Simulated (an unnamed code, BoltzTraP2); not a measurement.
## Strain and the band edges of CdCl2

What does a small strain do to the gap and valleys of CdCl2? The cell was relaxed beforehand at this level; its volume lies 5.8 % over that of the starting entry.

Program: the unnamed code. Level of theory: DFT PBEsol, scalar-relativistic, plane waves, PAW. Results are calculated unless marked as measured.

The database entry behind the starting cell has ideal inner coordinates that were not refined, so it need not match the best structure at ambient conditions.

## Step 1: Set-up

Symmetry: R-3m, No. 166, trigonal system. The conventional cell has a = 3.820 Å, b = 3.820 Å, c = 18.687 Å, α = 90.00°, β = 90.00°, γ = 120.00°. Nearest to Cd lie 6 Cl at 2.63 Å. Nearest to Cl lie 3 Cd at 2.63 Å. Farther neighbours and most contacts between anions are not listed.

## Step 2: Tight relaxation

The runs that follow take small differences, which need a base closer to rest than an ordinary relaxation gives.

File input.yaml:

```yaml
crystal:
  lattice:
    - [1.9100520271, 1.1027688736, 6.2288688317]
    - [-1.9100520271, 1.1027688736, 6.2288688317]
    - [0.0, -2.2055382823, 6.228868737]
  atoms:
    - { symbol: Cd, position: [1.0, 0.0, 0.0] }
    - { symbol: Cl, position: [0.2570025251, 0.2570025251, 0.2570025251] }
    - { symbol: Cl, position: [0.7429974749, 0.7429974749, 0.7429974749] }
kpoints:
  mp_grid: { grid: [9, 9, 9] }
hamiltonian:
  xc: pbesol
scf:
  occupations: { method: fixed }
output:
  forces: true
  stress: true
  eigenvalues: true
relax:
  adjacent_minimum: "off"
  f_tol: 0.001
  max_steps: 60
  cell: { stress_tol: 0.01 }
```

Run with:

```
$ dft run input.yaml --threads 2 --pin off --max-ram 5120MiB --backend cpu --events-out ev --progress --plain --runs-dir out
```

Numbers of over 12 decimals in the logs are rounded to 6 here.

The log of the run:

```text
[...]
F+E_penalty+E_count = -10308.94260273 eV   max|allowed force component| = 2.241e-5 eV/Å   (the final SCF, on the basis selected at the relaxed cell)
  cell:  # Å, volume = 79.0138 Å³
    - [1.910174, 1.102839, 6.251248]
    - [-1.910174, 1.102839, 6.251248]
    - [0, -2.205679, 6.251248]
  atoms:
    - { symbol: Cd, position: [1.0, 5.551115123125783e-17, -5.551115123125783e-17] }
    - { symbol: Cl, position: [0.257271, 0.257271, 0.257271] }
    - { symbol: Cl, position: [0.742729, 0.742729, 0.742729] }
[key lines of the parts left out:]
SCF converged after 5 iterations
Free energy (F): -10308.942603 eV
Fermi energy:    3.098498 eV
P = ⅓ Tr σ = -0.0002 GPa (-0.002 kbar)
```

Run time: 29 s. Hardware: 2 threads of Intel Xeon Platinum 8259CL at 2.50GHz (Skylake/Cascade Lake), shared host; peak memory 0.49 GiB; 55 s of CPU time.

Relaxation path:

```csv
step,energy less that of the first step (eV),largest force component (eV/Å),pressure (GPa),volume (Å³)
1,0.0000,0.0002,0.01,78.72
2,0.0000,0.0004,0.01,78.78
3,0.0000,0.0003,0.00,78.85
4,0.0000,0.0004,-0.01,78.96
5,0.0000,0.0042,-0.02,78.98
6,0.0000,0.0002,0.00,78.97
7,0.0000,0.0000,0.00,79.01
8*,0.0000,0.0000,0.00,79.01
```

Relaxation steps marked * repeat the geometry before them on a plane-wave basis chosen anew for their cell, so energy and pressure can jump there. Relaxation step 5 was tried and not accepted.

The run keeps the 12 symmetry operations that it works with, so distortions that break them were not tested.

```csv
"conventional cell, symmetrised",before,after,change
a (Å),3.820,3.820,+0.0 %
b (Å),3.820,3.820,+0.0 %
c (Å),18.687,18.754,+0.4 %
volume (Å³/atom),26.24,26.34,+0.4 %
```

Final coordinates:

```
Cd Cl
1.0
     1.91017    1.10284    6.25125
    -1.91017    1.10284    6.25125
     0.00000   -2.20568    6.25125
Cd Cl
1 2
Cartesian
  1.9102 1.1028 6.2512
  0.0000 0.0000 4.8248
  0.0000 0.0000 13.9289
```

Numbers from this step:

| Quantity | Value |
| --- | --- |
| free energy | -10308.9426 eV |
| pressure | -2.21e-4 GPa |
| energy per atom | -3436.3142 eV |
| volume per atom | 26.34 Å³ |
| VBM k | 0.4444, 0.4444, 0.4444 |
| CBM k | 0, 0, 0 |
| gap on the ground-state mesh | 3.623 eV |
| direct gap on the ground-state mesh | 3.667 eV |

The cell grew by 0.4 % in volume. First to last step the energy falls by 0.000 eV, across changes of basis; the largest move, 0.005 Å, is that of Cl2 and 1 other atom alike.

## Step 3: Curvature at the band edges

Central differences along 13 directions give the curvature at each extremum. Two step lengths are used, which the caption names.

File input.yaml:

```yaml
crystal:
  lattice:
    - [1.9101738638, 1.1028392155, 6.2512478698]
    - [-1.9101738638, 1.1028392155, 6.2512478698]
    - [0.0, -2.2056789679, 6.251247775]
  atoms:
    - { symbol: Cd, position: [1.0, 0.0, 0.0] }
    - { symbol: Cl, position: [0.2572714186, 0.2572714186, 0.2572714186] }
    - { symbol: Cl, position: [0.7427285814, 0.7427285814, 0.7427285814] }
kpoints:
  mp_grid: { grid: [9, 9, 9] }
hamiltonian:
  xc: pbesol
scf:
  occupations: { method: gaussian, width: 0.01 }
  n_extra_bands: 9
output:
  eigenvalues: true
  eigenstates:
    kpoints:
      - [0.0, 0.0, 0.0]
      - [0.002432109, -0.002432109, 0.0]
      - [0.001404179, 0.001404179, -0.002808358]
      - [0.007959336, 0.007959336, 0.007959336]
      - [0.002712665, -0.000726857, -0.001985809]
      - [0.000726857, -0.002712665, 0.001985809]
      - [0.007347861, 0.00390834, 0.0056281]
      - [-0.00390834, -0.007347861, -0.0056281]
      [... 151 more points cut here ...]
checkpoint:
  read: start.run
  write: ck
  compress: false
  write_wavefunctions: false
  write_every: 100000
```

The log of the run:

```text
Warning: checkpoint.read: basis.xc_grid differs: saved 2, current 1 (points along each axis for each point of the dense box; where the key is left out runs that use forces, runs that use the stress, dielectric runs by a finite field, finite-displacement phonons, runs of phonons.displacement_patterns under a GGA or a meta-GGA, phonons by method: dfpt, dielectric runs by the response, runs on support functions, runs on [...]
[...]
--- Band table (eV; the first three rows and the last of 85) ---
  k-point 0: bands = [... 13 lower, 2.4884, 2.7501, 3.0541, 3.0541, 6.7215, 9.2374, 12.2105, 12.2105, ... 5 higher]
  k-point 1: bands = [... 13 lower, 2.3942, 2.6860, 2.8482, 3.0306, 7.1386, 9.6673, 11.5324, 12.4132, ... 5 higher]
  k-point 2: bands = [... 13 lower, 2.1292, 2.1409, 2.8066, 2.9932, 7.8933, 10.3066, 11.2020, 12.8345, ... 5 higher]
  k-point 84: bands = [... 13 lower, 2.2360, 2.3398, 2.8361, 3.0858, 7.7893, 9.6202, 11.9768, 12.5336, ... 5 higher]
[key lines of the parts left out:]
SCF converged after 2 iterations
Free energy (F): -10308.942607 eV
Fermi energy:    4.910008 eV
```

The job ended after 7.4 s (2 threads; peak memory 0.47 GiB; 14 s of CPU time).

This step gave:

| Property | Result |
| --- | --- |
| gap | 3.622 eV |
| least direct gap at the extrema | 3.667 eV |

Principal masses from central differences at 0.008 and 0.03 1/Å; none where several bands meet, where no mass tensor could be fitted or where the gap at the point is too small for a parabola. Band extrema:

```csv
band,point,k1,k2,k3,valleys in the zone,degeneracy,E - E_VBM (eV),direct gap there (eV),m1 (m_e),m2 (m_e),m3 (m_e),DOS mass of one valley (m_e),conductivity mass (m_e),non-parabolicity (1/eV)
conduction,Γ,0,0,0,1,1,3.622,3.667,0.366,0.366,0.476,0.399,0.396,-
valence,T,-0.5,-0.5,-0.5,1,2,0,4.462,-,-,-,-,-,-
valence,F,0,-0.5,-0.5,3,1,-0.021,4.652,0.783,4.59,8.54,3.13,1.86,-
```

The refined gap is 3.622 eV, within a few meV of the value on the ground-state mesh.

## Step 4: Strained cell: uniform, +0.5 %

Uniform scaling of the cell gives the volume potentials and the stiffness against it.

The cell differs from the one that the last finished run ended in (a 6.629 → 6.662 Å, b 6.629 → 6.662 Å, c 6.629 → 6.662 Å).

File input.yaml:

```yaml
crystal:
  lattice:
    - [1.9197247331, 1.1083534116, 6.2825041091]
    - [-1.9197247331, 1.1083534116, 6.2825041091]
    - [0.0, -2.2167073628, 6.2825040139]
  atoms:
    - { symbol: Cd, position: [1.0, 0.0, 0.0] }
    - { symbol: Cl, position: [0.2572714186, 0.2572714186, 0.2572714186] }
    - { symbol: Cl, position: [0.7427285814, 0.7427285814, 0.7427285814] }
kpoints:
  mp_grid: { grid: [6, 6, 6] }
hamiltonian:
  xc: pbesol
scf:
  occupations: { method: gaussian, width: 0.01 }
  n_extra_bands: 7
output:
  forces: true
  stress: true
  eigenvalues: true
  eigenstates: { kpoints: [[0.0, 0.0, 0.0], [0.5, 0.5, 0.5]] }
  write_potential: true
  volumetric_format: npy
relax:
  adjacent_minimum: "off"
  f_tol: 0.002
  max_steps: 30
```

The log of the run:

```text
[...]
k-point 31: bands = [... 13 lower, 2.2691, 2.2691, 2.9183, 2.9183, 7.3436, 8.9970, 12.1341, 12.1341, ... 3 higher]
--- Relaxed structure (4 steps of the walk, 4 accepted, 0 SCFs on fresh bases) ---
  F+E_penalty+E_count = -10308.94158329 eV   max|allowed force component| = 1.220e-3 eV/Å
  atoms:
    - { symbol: Cd, position: [1.0, 0.0, 0.0] }
    - { symbol: Cl, position: [0.258185, 0.258185, 0.258185] }
    - { symbol: Cl, position: [0.741815, 0.741815, 0.741815] }
[key lines of the parts left out:]
SCF converged after 4 iterations
Free energy (F): -10308.941583 eV
Fermi energy:    4.729979 eV
P = ⅓ Tr σ = -0.2269 GPa (-2.269 kbar)
```

It took 6.5 s on 2 threads; peak memory 0.43 GiB; 12 s of CPU time.

Relaxation path:

```csv
step,energy less that of the first step (eV),largest force component (eV/Å)
1,0.0000,0.1013
2,-0.0007,0.0794
3,-0.0017,0.0012
4,-0.0017,0.0012
```

The run keeps the 12 symmetry operations that it works with, so distortions that break them were not tested.

The atoms that moved most (Å):

```csv
atom,dx,dy,dz,length
Cl3,0.000,0.000,-0.017,0.017
Cl2,0.000,0.000,0.017,0.017
```

Final coordinates:

```cif
data_structure
_symmetry_space_group_name_H-M 'P 1'
_symmetry_Int_Tables_number 1
_cell_length_a 6.6621
_cell_length_b 6.6621
_cell_length_c 6.6621
_cell_angle_alpha 33.495
_cell_angle_beta 33.495
_cell_angle_gamma 33.495
_cell_volume 80.20
loop_
_atom_site_label
_atom_site_type_symbol
_atom_site_fract_x
_atom_site_fract_y
_atom_site_fract_z
_atom_site_occupancy
Cd1 Cd 0.00000 0.00000 0.00000 1
Cl2 Cl 0.25818 0.25818 0.25818 1
Cl3 Cl 0.74182 0.74182 0.74182 1
```

From the run's Fermi level; bands 1 to 17 are filled. Levels at the listed points:

```csv
k1,k2,k3,band 15 (eV),band 16 (eV),band 17 (eV),band 18 (eV),band 19 (eV),band 20 (eV)
0,0,0,-2.133,-1.853,-1.853,1.812,4.324,7.264
0.5,0.5,0.5,-2.461,-1.812,-1.812,2.614,4.267,7.404
```

The pressure is -0.23 GPa.

First to last step the energy falls by 0.002 eV; the largest move, 0.017 Å, is that of Cl3 and 1 other atom alike.

## Step 5: Strained cell: uniform, -0.5 %

The opposite sign, so that central differences cancel the even orders.

The cell differs from the one that the last finished run ended in (a 6.662 → 6.596 Å, b 6.662 → 6.596 Å, c 6.662 → 6.596 Å).

input.yaml, as its differences from that of step 4:

```diff
@@ -2,5 +2,5 @@
   lattice:
-    - [1.9197247331, 1.1083534116, 6.2825041091]
-    - [-1.9197247331, 1.1083534116, 6.2825041091]
-    - [0.0, -2.2167073628, 6.2825040139]
+    - [1.9006229945, 1.0973250194, 6.2199916304]
+    - [-1.9006229945, 1.0973250194, 6.2199916304]
+    - [0.0, -2.1946505731, 6.2199915362]
   atoms:
```

The log of the run:

```text
[...]
Crystal: 3 atoms, lattice volume = 77.835 Å³
Basis set: ecut = 420 eV, 1527 PW (Γ), FFT grids on a1−a2, a2, −a2+a3, exchange–correlation on 54×90×54 points (8 copies of the dense FFT grid, shifted against one another)
Bands: 24, of which v1, the nominal top of the filled ones, is band 17 counted from 1 (16 counted from 0)
Symmetry: 12 space group operations
[...]
k-point 31: bands = [... 13 lower, 2.6145, 2.6145, 3.2854, 3.2854, 7.7843, 9.3831, 12.5936, 12.5936, ... 3 higher]
--- Relaxed structure (4 steps of the walk, 4 accepted, 0 SCFs on fresh bases) ---
  F+E_penalty+E_count = -10308.94152928 eV   max|allowed force component| = 1.031e-3 eV/Å
  atoms:
    - { symbol: Cd, position: [1.0, 5.551115123125783e-17, 5.551115123125783e-17] }
    - { symbol: Cl, position: [0.256373, 0.256373, 0.256373] }
    - { symbol: Cl, position: [0.743627, 0.743627, 0.743627] }
[key lines of the parts left out:]
SCF converged after 4 iterations
Free energy (F): -10308.941529 eV
Fermi energy:    5.095327 eV
P = ⅓ Tr σ = 0.2558 GPa (2.558 kbar)
```

Elapsed: 6.8 s, on 2 threads; peak memory 0.44 GiB.

Step by step:

```csv
step,energy less that of the first step (eV),largest force component (eV/Å)
1,0.0000,0.1069
2,-0.0011,0.0680
3,-0.0018,0.0010
4,-0.0018,0.0010
```

Forces are held to the 12 operations that the run works with; a distortion that breaks them can't arise in this run.

The atoms that moved most (Å):

```csv
atom,dx,dy,dz,length
Cl3,0.000,0.000,0.017,0.017
Cl2,0.000,0.000,-0.017,0.017
```

The relaxed structure:

```xyz
3
Lattice="1.9006 1.0973 6.2200 -1.9006 1.0973 6.2200 0.0000 -2.1947 6.2200" Properties=species:S:1:pos:R:3 pbc="T T T"
Cd    1.9006    1.0973    6.2200
Cl    0.0000    0.0000    4.7839
Cl    0.0000    0.0000   13.8761
```

From the run's Fermi level; bands 1 to 17 are filled. Levels at the listed points:

```csv
k1,k2,k3,band 15 (eV),band 16 (eV),band 17 (eV),band 18 (eV),band 19 (eV),band 20 (eV)
0,0,0,-2.187,-1.861,-1.861,1.81,4.33,7.335
0.5,0.5,0.5,-2.481,-1.81,-1.81,2.689,4.288,7.498
```

The pressure is 0.26 GPa.

## Step 6: Strained cell: along x, +0.5 %

A stretch along x gives the potentials and stresses for that axis.

input.yaml, as its differences from that of step 5:

```diff
@@ -2,5 +2,5 @@
   lattice:
-    - [1.9006229945, 1.0973250194, 6.2199916304]
-    - [-1.9006229945, 1.0973250194, 6.2199916304]
-    - [0.0, -2.1946505731, 6.2199915362]
+    - [1.9197247331, 1.1028392155, 6.2512478698]
+    - [-1.9197247331, 1.1028392155, 6.2512478698]
+    - [0.0, -2.2056789679, 6.251247775]
   atoms:
```

The log of the run:

```text
[...]
Crystal: 3 atoms, lattice volume = 79.409 Å³
Basis set: ecut = 420 eV, 1527 PW (Γ), FFT grids on a1−a2, a2, −a2+a3, exchange–correlation on 54×90×54 points (8 copies of the dense FFT grid, shifted against one another)
Bands: 24, of which v1, the nominal top of the filled ones, is band 17 counted from 1 (16 counted from 0)
Symmetry: 4 space group operations
[...]
k-point 67: bands = [... 13 lower, 2.3745, 2.3864, 3.0301, 3.0429, 7.4859, 9.1207, 12.2485, 12.3042, ... 3 higher]
--- Relaxed structure (4 steps of the walk, 4 accepted, 0 SCFs on fresh bases) ---
  F+E_penalty+E_count = -10308.94215778 eV   max|allowed force component| = 9.221e-4 eV/Å
  atoms:
    - { symbol: Cd, position: [1.0, -1.6653345369377348e-16, 5.551115123125783e-17] }
    - { symbol: Cl, position: [0.257618, 0.257618, 0.257388] }
    - { symbol: Cl, position: [0.742382, 0.742382, 0.742612] }
[key lines of the parts left out:]
SCF converged after 3 iterations
Free energy (F): -10308.942158 eV
Fermi energy:    4.849230 eV
P = ⅓ Tr σ = -0.1106 GPa (-1.106 kbar)
```

Elapsed: 13 s, on 2 threads; peak memory 0.48 GiB.

Step by step:

```csv
step,energy less that of the first step (eV),largest force component (eV/Å)
1,0.0000,0.0305
2,-0.0001,0.0224
3,-0.0002,0.0009
4,-0.0002,0.0009
```

The run keeps the 4 symmetry operations that it works with, so distortions that break them were not tested.

Final coordinates:

```xyz
3
Lattice="1.9197 1.1028 6.2512 -1.9197 1.1028 6.2512 0.0000 -2.2057 6.2512" Properties=species:S:1:pos:R:3 pbc="T T T"
Cd    1.9197    1.1028    6.2512
Cl    0.0000    0.0005    4.8299
Cl    0.0000   -0.0005   13.9239
```

From the run's Fermi level; bands 1 to 17 are filled. Levels at the listed points:

```csv
k1,k2,k3,band 15 (eV),band 16 (eV),band 17 (eV),band 18 (eV),band 19 (eV),band 20 (eV)
0,0,0,-2.142,-1.864,-1.851,1.806,4.322,7.25
0.5,0.5,0.5,-2.463,-1.819,-1.806,2.637,4.271,7.399
```

From the first step to the last the energy fell by 0.000 eV, and the largest move was 0.005 Å (Cl3 and 1 other atom alike).

## Step 7: Strained cell: along x, -0.5 %

The same strain reversed: the difference of the two runs gives the linear term.

input.yaml, as its differences from that of step 6:

```diff
@@ -2,4 +2,4 @@
   lattice:
-    - [1.9197247331, 1.1028392155, 6.2512478698]
-    - [-1.9197247331, 1.1028392155, 6.2512478698]
+    - [1.9006229945, 1.1028392155, 6.2512478698]
+    - [-1.9006229945, 1.1028392155, 6.2512478698]
     - [0.0, -2.2056789679, 6.251247775]
```

The log of the run:

```text
[...]
Crystal: 3 atoms, lattice volume = 78.619 Å³
Basis set: ecut = 420 eV, 1527 PW (Γ), FFT grids on a1−a2, a2, −a2+a3, exchange–correlation on 54×90×54 points (8 copies of the dense FFT grid, shifted against one another)
Bands: 24, of which v1, the nominal top of the filled ones, is band 17 counted from 1 (16 counted from 0)
Symmetry: 4 space group operations
[...]
k-point 67: bands = [... 13 lower, 2.4943, 2.5069, 3.1574, 3.1706, 7.6379, 9.2550, 12.4198, 12.4767, ... 3 higher]
--- Relaxed structure (4 steps of the walk, 4 accepted, 0 SCFs on fresh bases) ---
  F+E_penalty+E_count = -10308.94213692 eV   max|allowed force component| = 1.273e-3 eV/Å
  atoms:
    - { symbol: Cd, position: [1.0, -5.551115123125783e-17, -5.551115123125783e-17] }
    - { symbol: Cl, position: [0.256917, 0.256917, 0.257172] }
    - { symbol: Cl, position: [0.743083, 0.743083, 0.742828] }
[key lines of the parts left out:]
SCF converged after 3 iterations
Free energy (F): -10308.942137 eV
Fermi energy:    4.979214 eV
P = ⅓ Tr σ = 0.1173 GPa (1.173 kbar)
```

Run time: 13 s. Hardware: 2 threads; peak memory 0.48 GiB.

Step by step:

```csv
step,energy less that of the first step (eV),largest force component (eV/Å)
1,0.0000,0.0313
2,-0.0001,0.0212
3,-0.0002,0.0013
4,-0.0002,0.0013
```

The run keeps the 4 symmetry operations that it works with, so distortions that break them were not tested.

Final coordinates:

```xyz
3
Lattice="1.9006 1.1028 6.2512 -1.9006 1.1028 6.2512 0.0000 -2.2057 6.2512" Properties=species:S:1:pos:R:3 pbc="T T T"
Cd    1.9006    1.1028    6.2512
Cl    0.0000   -0.0006    4.8198
Cl    0.0000    0.0006   13.9340
```

From the run's Fermi level; bands 1 to 17 are filled. Levels at the listed points:

```csv
k1,k2,k3,band 15 (eV),band 16 (eV),band 17 (eV),band 18 (eV),band 19 (eV),band 20 (eV)
0,0,0,-2.185,-1.869,-1.855,1.809,4.325,7.288
0.5,0.5,0.5,-2.472,-1.822,-1.809,2.659,4.276,7.441
```

First to last step the energy falls by 0.000 eV; the largest move, 0.005 Å, is that of Cl2 and 1 other atom alike.

[end of part 1 of 2]

[Launcher and loader lines and one remark on files are left out of these logs.]

[Logs are printed without paths, hosts, clocks, repeated set-up lines and the standing remarks that a program may print on its own settings, such as how far it seeks lower states.]

[Hosts, paths, dates, database ids (printed as entryN), source tags and the programs' standing remarks are cut or masked in the printed files.]
